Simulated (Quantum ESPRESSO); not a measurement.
**Germanium (Fd-3m): modes at Γ and the response to a field**

The structure is cubic, space group Fd-3m (No. 227). Conventional cell: a = 5.620 Å, b = 5.620 Å, c = 5.620 Å, α = 90.00°, β = 90.00°, γ = 90.00°. Nearest to Ge lie 4 Ge at 2.43 Å.

```
Ge
1.0
    -2.81003    0.00000    2.81003
     0.00000    2.81003    2.81003
    -2.81003    2.81003    0.00000
Ge
2
Direct
  0.50000 0.50000 0.50000
  0.25000 0.25000 0.25000
```

- method: DFT LDA, scalar-relativistic, plane waves, PseudoDojo norm-conserving pseudopotentials
- program: Quantum ESPRESSO 7.5
- settings of one run: cutoff 86 Ry, 8×8×8 k-mesh, fixed occupations, response threshold 1.00e-18, field response on, q point (0, 0, 0)
- notes: These are harmonic frequencies at zero temperature: anharmonic shifts and linewidths and thermal expansion are left out.
- space group after relaxation: Fd-3m
- volume per atom: 22.2 Å³
- gap on the k-mesh: 0.245 eV
- highest optical zone-centre mode (no LO-TO term): 294.5 cm⁻¹
- mean high-frequency dielectric constant: 22.0
- imaginary optical modes at the zone centre (no q mesh in this session): none

At the LDA level the optical modes of Germanium (Fd-3m) at the zone centre lie at 295 cm⁻¹. Over the series in V/V0 the highest listed mode runs from 276.2 to 314.6 cm⁻¹.

Wall times in the study that this comes from, which may hold more runs than are used here (LDA, Ge, 2 atoms), on shared hosts:

| program | run | k-mesh | cutoff | hardware | runs | wall time |
| --- | --- | --- | --- | --- | --- | --- |
| Quantum ESPRESSO's pw.x | SCF | 6×6×6 | 86 Ry | 4 MPI ranks of Arm Neoverse V2 | 1 | 5.9 s |
| Quantum ESPRESSO's pw.x | cell relaxation | 12×12×12 | 103 Ry | 4 MPI ranks of Arm Neoverse V2 | 1 | 6.2 min |
| Quantum ESPRESSO's pw.x | SCF | 8×8×8 | 86 Ry | 4 MPI ranks of Arm Neoverse V2 | 5 | 15 to 16 s each |
| Quantum ESPRESSO's ph.x | phonons by linear response | 8×8×8 | 86 Ry | 4 MPI ranks of Arm Neoverse V2 | 5 | 7.5 to 8.2 min each |
| Quantum ESPRESSO's dynmat.x | zone-centre modes, IR and Raman | 8×8×8 | 86 Ry | 1 thread of Arm Neoverse V2 | 1 | 0.45 s |

Each time is that of one step. Some steps read the files of earlier runs, which need not all be listed here.

[Host names and launcher messages were left out of these logs when they were recorded.]

[Logs are printed without paths, hosts, clocks, repeated set-up lines and the standing remarks that a program may print on its own settings, such as how far it seeks lower states.]

[Hosts, paths, dates, database ids (printed as entryN), source tags and the programs' standing remarks are cut or masked in the printed files.]
